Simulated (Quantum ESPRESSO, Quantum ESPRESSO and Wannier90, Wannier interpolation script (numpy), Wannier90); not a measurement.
# Strain and the Hall conductivities of Ga2Pt

Aim: follow the Hall conductivities of Ga2Pt as the cell is strained.

Calculated with Quantum ESPRESSO and Wannier90; PBE, plane waves, spinors with spin–orbit coupling; Wannier interpolation.

The database entry behind the starting cell differs from later determinations by our own check (0.1 to 0.3 % short, probably kX units), so it need not match the best structure at ambient conditions.

## 1. The structure

The structure is cubic, space group Fm-3m (No. 225). The conventional cell has a = 5.911 Å, b = 5.911 Å, c = 5.911 Å, α = 90.00°, β = 90.00°, γ = 90.00°. Nearest to Ga lie 4 Pt at 2.56 Å. Pt has 8 Ga at 2.56 Å nearest. Farther neighbours are not listed.

Structure file:

```cif
data_structure
_symmetry_space_group_name_H-M 'P 1'
_symmetry_Int_Tables_number 1
_cell_length_a 4.1797
_cell_length_b 4.1797
_cell_length_c 4.1797
_cell_angle_alpha 60.000
_cell_angle_beta 60.000
_cell_angle_gamma 60.000
_cell_volume 51.63
loop_
_atom_site_label
_atom_site_type_symbol
_atom_site_fract_x
_atom_site_fract_y
_atom_site_fract_z
_atom_site_occupancy
Ga1 Ga 0.25000 0.25000 0.25000 1
Ga2 Ga 0.75000 0.75000 0.75000 1
Pt3 Pt 0.00000 0.00000 0.00000 1
```

The cell is taken from the Crystallography Open Database. 

## 2. SCF on spinors, Quantum ESPRESSO

Without spin–orbit coupling the spin Hall conductivity of a non-magnetic crystal vanishes, so the run uses two-component states. It also sets the energy scale for the windows of the Wannier step.

scf.in

```
&control
  calculation = 'scf', prefix = 'w', outdir = './tmp', pseudo_dir = './pseudo'
/
&system
  ibrav = 0, nat = 3, ntyp = 2
  ecutwfc = 71
  occupations = 'smearing', smearing = 'fd', degauss = 0.003675
  nbnd = 65
  noncolin = .true., lspinorb = .true.
/
&electrons
  conv_thr = 1e-09, mixing_beta = 0.4, mixing_mode = 'plain', electron_maxstep = 100
/
CELL_PARAMETERS angstrom
 0.00000000 2.95550000 2.95550000
 2.95550000 0.00000000 2.95550000
 2.95550000 2.95550000 0.00000000
ATOMIC_SPECIES
 Ga 1.0 Ga.upf
 Pt 1.0 Pt.upf
ATOMIC_POSITIONS crystal
 Ga 0.25000000 0.25000000 0.25000000
 Ga 0.75000000 0.75000000 0.75000000
 Pt 0.00000000 0.00000000 0.00000000
K_POINTS automatic
 6 6 6 0 0 0
```

Launch:

```sh
> OMP_NUM_THREADS=1 mpirun -n 8 pw.x -nk 8 -in scf.in > scf.out
```

The program printed:

```text
[excerpt: banner, timings and solver notes left out]
Program PWSCF v.7.5 starts
     bravais-lattice index     =            0
     lattice parameter (alat)  =       7.8985  a.u.
     unit-cell volume          =     348.4332 (a.u.)^3
     number of atoms/cell      =            3
     number of atomic types    =            2
     number of electrons       =        44.00
     number of Kohn-Sham states=           65
[...]
Called by electrons:
     Called by c_bands:
     Called by *egterg:
     Called by h_psi:
                                        0.00s GPU  (      87 calls)
     General routines
     Parallel routines
=------------------------------------------------------------------------------=
   JOB DONE.
=------------------------------------------------------------------------------=
=------------------------------------------------------------------------------=
   JOB DONE.
=------------------------------------------------------------------------------=
[key lines of the parts left out:]
!    total energy              =    -567.58959437 Ry
the Fermi energy is    14.7280 ev
convergence has been achieved in  11 iterations
```

The job ended after 30 s (8 MPI ranks of Arm Neoverse V1, shared host; 3.9 min of CPU time).

Numbers from this step:

- Fermi energy: 14.73 eV

The run, held to time reversal, converged; its Fermi energy lies at 14.73 eV on this program's zero.

## 3. States on the Wannier mesh

This interface needs every point of a uniform mesh, without symmetry, and many empty states for the outer window.

nscf.in

```
&control
  calculation = 'nscf', prefix = 'w', outdir = './tmp', pseudo_dir = './pseudo', verbosity = 'low'
/
&system
  ibrav = 0, nat = 3, ntyp = 2
  ecutwfc = 71
  occupations = 'smearing', smearing = 'fd', degauss = 0.003675
  nbnd = 98
  noncolin = .true., lspinorb = .true.
  nosym = .true., noinv = .true.
/
&electrons
  conv_thr = 1e-09, mixing_beta = 0.4, mixing_mode = 'plain', electron_maxstep = 100, diago_full_acc = .true.
/
CELL_PARAMETERS angstrom
 0.00000000 2.95550000 2.95550000
 2.95550000 0.00000000 2.95550000
 2.95550000 2.95550000 0.00000000
ATOMIC_SPECIES
 Ga 1.0 Ga.upf
 Pt 1.0 Pt.upf
ATOMIC_POSITIONS crystal
 Ga 0.25000000 0.25000000 0.25000000
 Ga 0.75000000 0.75000000 0.75000000
 Pt 0.00000000 0.00000000 0.00000000
K_POINTS crystal
64
 0.0000000000 0.0000000000 0.0000000000 0.01562500
 0.0000000000 0.0000000000 0.2500000000 0.01562500
 0.0000000000 0.0000000000 0.5000000000 0.01562500
 ... (the rest of the uniform mesh)
```

Launch:

```sh
> OMP_NUM_THREADS=1 mpirun -n 8 pw.x -nk 8 -in nscf.in > nscf.out
```

The program printed:

```text
[excerpt: banner, timings and solver notes left out]
[banner, memory and clock lines left out]
     bravais-lattice index     =            0
     lattice parameter (alat)  =       7.8985  a.u.
     unit-cell volume          =     348.4332 (a.u.)^3
     number of atoms/cell      =            3
     number of atomic types    =            2
     number of electrons       =        44.00
     number of Kohn-Sham states=           98
     kinetic-energy cutoff     =      71.0000  Ry
     charge density cutoff     =     284.0000  Ry
[...]
28.8740  28.8740  29.3721  29.3721  33.1090  33.1090  33.4095  33.4095
    33.8480  33.8480  36.8626  36.8626  39.7240  39.7240  40.0244  40.0244
    40.3427  40.3427  40.6199  40.6199  42.2432  42.2432  42.2646  42.2646
    42.6107  42.6107  44.8077  44.8077  44.9801  44.9801  45.2996  45.2996
    45.3485  45.3485
     the Fermi energy is    14.5657 ev
     (compare with:    14.7280 eV, computed in scf)
     XML data file, pseudopotentials, collected wavefunctions
                                        0.00s GPU  (     396 calls)
                                        0.00s GPU  (     396 calls)
```

It took 2.3 min on 8 MPI ranks.

## 4. The interface to Wannier90

Overlaps between neighbouring points give spreads and the position operator; the spin matrices serve the spin current.

pw2wan.in

```
&inputpp
  outdir = './tmp', prefix = 'w', seedname = 'w'
  write_mmn = .true., write_amn = .true., write_spn = .true., spn_formatted = .true.
/
```

Launch:

```sh
> OMP_NUM_THREADS=1 mpirun -n 8 pw2wannier90.x -in pw2wan.in > pw2wannier90.out
```

The program printed:

```text
[excerpt: banner, timings and solver notes left out]
[banner, memory and clock lines left out]
     Reading nscf_save data
     ./tmp/w.save/
     IMPORTANT: XC functional enforced from input :
     Exchange-correlation= PBE
                           (   1   4   3   4   0   0   0)
     Any further DFT definition will be discarded
     Please, verify this is what you really want
     Reading collected, re-writing distributed wavefunctions
      Spin CASE ( non-collinear )
  Wannier mode is: standalone
  -----------------
  *** Reading nnkp
  -----------------
[...]
0.353553    0.353553    0.353553  1  1  1    1.000000
[... cut ...]
  *** Compute  A projections
  Number of local k points =       64
  AMN calculated
  ---------------
  *** Compute  M
  ---------------
  Number of local k points =       64
  MMN calculated
  ------------------
  *** Compute  Spin
  ------------------
  Number of local k points =       64
  SPIN calculated
  *** Orbital terms are not computed
  *** SHC terms are not computed
  ----------------
  *** Write bands
  ----------------
  *** Plot info is not printed
  *** Parity info is not printed
  ------------
  *** Stop pp
  ------------
     Internal routines:
     Internal routines:
```

It took 24 s on 8 MPI ranks.

## 5. Wannier90

The subspace is chosen for smoothness across the zone with the frozen states kept; with no localisation steps the functions are the projections of the trial orbitals on that subspace.

w.win

```
num_wann = 34
num_bands = 70
exclude_bands = 1-28
dis_win_max = 44.55
dis_froz_max = 17.73
dis_num_iter = 100
dis_conv_tol = 1e-7
dis_mix_ratio = 0.8
num_iter = 0
conv_tol = 1e-6
conv_window = 4
num_print_cycles = 50
guiding_centres = true
spinors = true
spn_formatted = true
write_u_matrices = true
begin projections
f=0.250000,0.250000,0.250000:s;p
f=0.750000,0.750000,0.750000:s;p
f=0.000000,0.000000,0.000000:s;p;d
end projections
begin unit_cell_cart
ang
 0.00000000 2.95550000 2.95550000
 2.95550000 0.00000000 2.95550000
 2.95550000 2.95550000 0.00000000
end unit_cell_cart
begin atoms_frac
Ga 0.25000000 0.25000000 0.25000000
Ga 0.75000000 0.75000000 0.75000000
Pt 0.00000000 0.00000000 0.00000000
end atoms_frac
mp_grid = 4 4 4
begin kpoints
 0.0000000000 0.0000000000 0.0000000000
 0.0000000000 0.0000000000 0.2500000000
 0.0000000000 0.0000000000 0.5000000000
 ... (the rest of the uniform mesh)
end kpoints
```

Launch:

```sh
> OMP_NUM_THREADS=1 mpirun -n 8 wannier90.x w > wannier90.out
```

The program printed:

```text
[excerpt: banners, tables of k-points and intermediate centres left out]
                                    SYSTEM
                                    ------
                              Lattice Vectors (Ang)
                    a_1     0.000000   2.955500   2.955500
                    a_2     2.955500   0.000000   2.955500
                    a_3     2.955500   2.955500   0.000000
                   Unit Cell Volume:      51.63247  (Ang^3)
                        Reciprocal-Space Vectors (Ang^-1)
                    b_1    -1.062965   1.062965   1.062965
[...]
 All done: wannier90 exiting
```

Wannier90's subspace iteration was stopped at its cap, which is common practice; the check of the interpolation is the first test of the model.

Read from the output:

```yaml
gauge_invariant_spread: 33.50 Å²
diagonal_spread: 0.01770 Å²
off_diagonal_spread: 25.44 Å²
total_spread: 58.96 Å²
```

Interpolated by postw90 (geninterp) along a path through the zone, the model misses the run's bands near the Fermi energy by 14 meV r.m.s. (50 meV at most).

## 6. Interpolation on dense meshes

The spin Berry curvature peaks sharply where spin–orbit coupling splits states near the Fermi energy, so the sum is repeated on finer meshes, and a temperature smooths the occupation step.

A script takes Wannier90's subspace and gauge as they are, with no iterations of its own, and reads the exact spin matrices. Pairs of states closer than 0.02 eV are damped in the spin and orbital sums (the key broadening serves the optics alone). Meshes are rounded to multiples of the Wannier mesh, and the results are averaged over the point group, which imposes its zeros and equalities. The key l_leaves_out drops the listed p shells from the orbital operator. 

berry.in

```
seed = w
model = wannier90
reduce_mesh = true
fermi_energy = 14.72805
temperature = 300
threads = 8
electrons = 16
meshes = 28 28 28  60 60 60  92 92 92
outer_window = 3.42 44.55
frozen_window = 3.42 17.73
l_leaves_out = 6  # p shells of the metals
broadening = 0.05
```

Launch:

```sh
> python berry.py berry.in
```

The program printed:

```text
Wannier interpolation of Berry-phase quantities

 bands 70, functions 34, k-points 64 (4 4 4), neighbours 8
 states in the outer window: 62 to 68; frozen: 14 to 20
 subspace: Omega_I = 33.4989 A^2 [...]; least singular value of the projections 1.95e-01; [...]; share on the trial orbitals 0.9256
 total spread 58.9561 A^2
   n      centre (A)                     spread (A^2)
   1    1.4778    1.4777    1.4777     1.5557
   2    1.4777    1.4778    1.4777     1.5557
   3    1.4778    1.4777    1.4778     1.8425
   4    1.4778    1.4777    1.4777     1.8425
   5    1.4778    1.4777    1.4777     1.8425
   6    1.4778    1.4778    1.4778     1.8425
[...]
sums are averaged over 96 operations of the point group (48 with time reversal)
 Fermi level of the model for 16 electrons at 300 K: 14.7283 eV (+0 meV from the typed one)
 model ready after 3 s

 anomalous Hall conductivity at the Fermi level (S/cm)
   mesh            T = 0: yz          zx          xy    |  T: yz          zx          xy       seconds   points summed
   28   28   28          0.0         0.0         0.0  |         0.0         0.0         0.0       8.3     21952
   60   60   60          0.0         0.0         0.0  |         0.0         0.0         0.0       3.3      7680
   92   92   92          0.0         0.0         0.0  |         0.0         0.0         0.0       8.9     23296
 mesh 28 28 28: spin Hall z:xy x:yz y:zx     580.5     580.5     580.5; orbital     295.0     295.0     295.0; Nernst   0.000   0.000   0.000
 mesh 60 60 60: spin Hall z:xy x:yz y:zx     573.6     573.6     573.6; orbital     295.0     295.0     295.0; Nernst   0.000   0.000   0.000
 mesh 92 92 92: spin Hall z:xy x:yz y:zx     575.0     575.0     575.0; orbital     295.1     295.1     295.1; Nernst   0.000   0.000   0.000
 largest part removed by the averaging on the shifted mesh 28 28 28 (noise of model and mesh): ahc 0, shc 6, ohc 2

 at the Fermi level, T = 300 K: states below 16.000, density of states 1.132 /eV a cell
[...]
plasma energies xx yy zz (eV):    7.886    7.886    7.886
[...]
spin Hall conductivity ((hbar/e) S/cm); rows current, columns field
   x         0.0        0.0        0.0
             0.0        0.0      575.0
             0.0     -575.0        0.0
   y         0.0        0.0     -575.0
             0.0        0.0        0.0
           575.0        0.0        0.0
   z         0.0      575.0        0.0
          -575.0        0.0        0.0
             0.0        0.0        0.0
 orbital (atom-centred) Hall conductivity ((hbar/e) S/cm); rows current, columns field
   x         0.0        0.0        0.0
             0.0        0.0      295.1
             0.0     -295.1        0.0
   y         0.0        0.0     -295.1
             0.0        0.0        0.0
           295.1        0.0        0.0
   z         0.0      295.1        0.0
          -295.1        0.0        0.0
             0.0        0.0        0.0
[...]
done after 24 s
```

The job ended after 24 s (8 threads; peak memory 0.39 GiB).

The model follows the run's bands within 1.5 eV of the Fermi energy to 14 meV r.m.s. and 50 meV at worst, inside the 50 and 400 meV that were set as limits.

On the meshes from coarse to fine the spin Hall component z:xy at 300 K reads 580, 574 and 575 (hbar/e) S/cm. The last step changes it by under 1 %, so at the Fermi energy the sum has settled for this model.

T = 300 K, mesh [92, 92, 92]. Spin Hall conductivity, z:xy = x:yz = y:zx against shift of the Fermi energy, zero at the neutral filling:

shift of the Fermi energy (eV), spin Hall conductivity, z:xy = x:yz = y:zx ((hbar/e) S/cm) and a bar from the least value:
```
    -1.50        570 ###################
    -1.40        555 ##################
    -1.30        544 ##################
    -1.20        534 #################
    -1.10        525 ################
    -1.00        518 ################
    -0.90        512 ################
    -0.80        508 ###############
    -0.65        505 ###############
    -0.55        507 ###############
    -0.45        512 ################
    -0.35        520 ################
    -0.25        532 #################
    -0.15        546 ##################
    -0.05        564 ###################
     0.00        575 ###################
     0.05        586 ####################
     0.15        613 ######################
     0.25        643 ########################
     0.35        675 ##########################
     0.45        709 ############################
     0.55        738 ##############################
     0.65        745 ##############################
     0.80        711 ############################
     0.90        662 #########################
     1.00        577 ####################
     1.10        460 ############
     1.20        379 #######
     1.30        331 ####
     1.40        296 ##
     1.50        261
```

## 7. SCF on spinors, Quantum ESPRESSO

The cell is changed (volume strain -0.060, counted from the unstrained cell), and the chain is run anew.

The cell differs from the one that the last finished run ended in (a 4.180 → 4.094 Å, b 4.180 → 4.094 Å, c 4.180 → 4.094 Å).

scf.in, as its differences from that of step 2:

```diff
@@ -14,5 +14,5 @@
 CELL_PARAMETERS angstrom
- 0.00000000 2.95550000 2.95550000
- 2.95550000 0.00000000 2.95550000
- 2.95550000 2.95550000 0.00000000
+ 0.00000000 2.89516674 2.89516674
+ 2.89516674 0.00000000 2.89516674
+ 2.89516674 2.89516674 0.00000000
 ATOMIC_SPECIES
```

Launch:

```sh
> OMP_NUM_THREADS=1 mpirun -n 8 pw.x -nk 8 -in scf.in > scf.out
```

The program printed:

```text
[excerpt: banner, timings and solver notes left out]
[banner, memory and clock lines left out]
     bravais-lattice index     =            0
     lattice parameter (alat)  =       7.7373  a.u.
     unit-cell volume          =     327.5272 (a.u.)^3
     number of atoms/cell      =            3
     number of atomic types    =            2
     number of electrons       =        44.00
     number of Kohn-Sham states=           65
[...]
The total energy is F=E-TS. E is the sum of the following terms:
     one-electron contribution =    -186.71373927 Ry
     hartree contribution      =     130.49646022 Ry
     xc contribution           =    -131.71248704 Ry
     ewald contribution        =    -379.64409043 Ry
     convergence has been achieved in  11 iterations
     XML data file, charge density, pseudopotentials, collected wavefunctions
                                        0.00s GPU  (      97 calls)
                                        0.00s GPU  (      97 calls)
[key lines of the parts left out:]
!    total energy              =    -567.57416586 Ry
the Fermi energy is    15.9601 ev
```

Wall time 30 s (8 MPI ranks); 3.9 min of CPU time.

This step gave:

```
Fermi energy : 15.96 eV
```

The run, held to time reversal, converged; its Fermi energy lies at 15.96 eV on this program's zero.

## 8. Wannier90

Wannier90 is run for this member, with no localisation steps.

w.win, as its differences from that of step 5:

```diff
@@ -3,4 +3,4 @@
 exclude_bands = 1-28
-dis_win_max = 44.55
-dis_froz_max = 17.73
+dis_win_max = 46.93
+dis_froz_max = 18.96
 dis_num_iter = 100
@@ -23,5 +23,5 @@
 ang
- 0.00000000 2.95550000 2.95550000
- 2.95550000 0.00000000 2.95550000
- 2.95550000 2.95550000 0.00000000
+ 0.00000000 2.89516674 2.89516674
+ 2.89516674 0.00000000 2.89516674
+ 2.89516674 2.89516674 0.00000000
 end unit_cell_cart
```

Launch:

```sh
> OMP_NUM_THREADS=1 mpirun -n 8 wannier90.x w > wannier90.out
```

The program printed:

```text
[excerpt: banners, tables of k-points and intermediate centres left out]
                                    SYSTEM
                                    ------
                              Lattice Vectors (Ang)
                    a_1     0.000000   2.895167   2.895167
                    a_2     2.895167   0.000000   2.895167
                    a_3     2.895167   2.895167   0.000000
                   Unit Cell Volume:      48.53452  (Ang^3)
                        Reciprocal-Space Vectors (Ang^-1)
                    b_1    -1.085116   1.085116   1.085116
[...]
 All done: wannier90 exiting
```

Wannier90's subspace iteration was stopped at its cap, which is common practice; the check of the interpolation is the first test of the model.

Read from the output:

```
gauge-invariant spread : 32.48 Å²
diagonal spread        : 0.007365 Å²
off-diagonal spread    : 23.91 Å²
total spread           : 56.40 Å²
```

Interpolated by postw90 (geninterp) along a path through the zone, the model misses the run's bands near the Fermi energy by 14 meV r.m.s. (49 meV at most).

(Part 1 of 2 ends here.)

[Logs and program files are shortened in this print: banners, set-up blocks, solver, clock and traceback lines can be left out without a mark of their own.]

[Logs are printed without paths, hosts, clocks, repeated set-up lines and the standing remarks that a program may print on its own settings, such as how far it seeks lower states.]

[Hosts, paths, dates, database ids (printed as entryN), source tags and the programs' standing remarks are cut or masked in the printed files.]

[Where a cell is said to come from a database of computed structures, the database is the Materials Project.]

[Lattice constants of own cells that a recipe calls measured were typed without a cited source.]
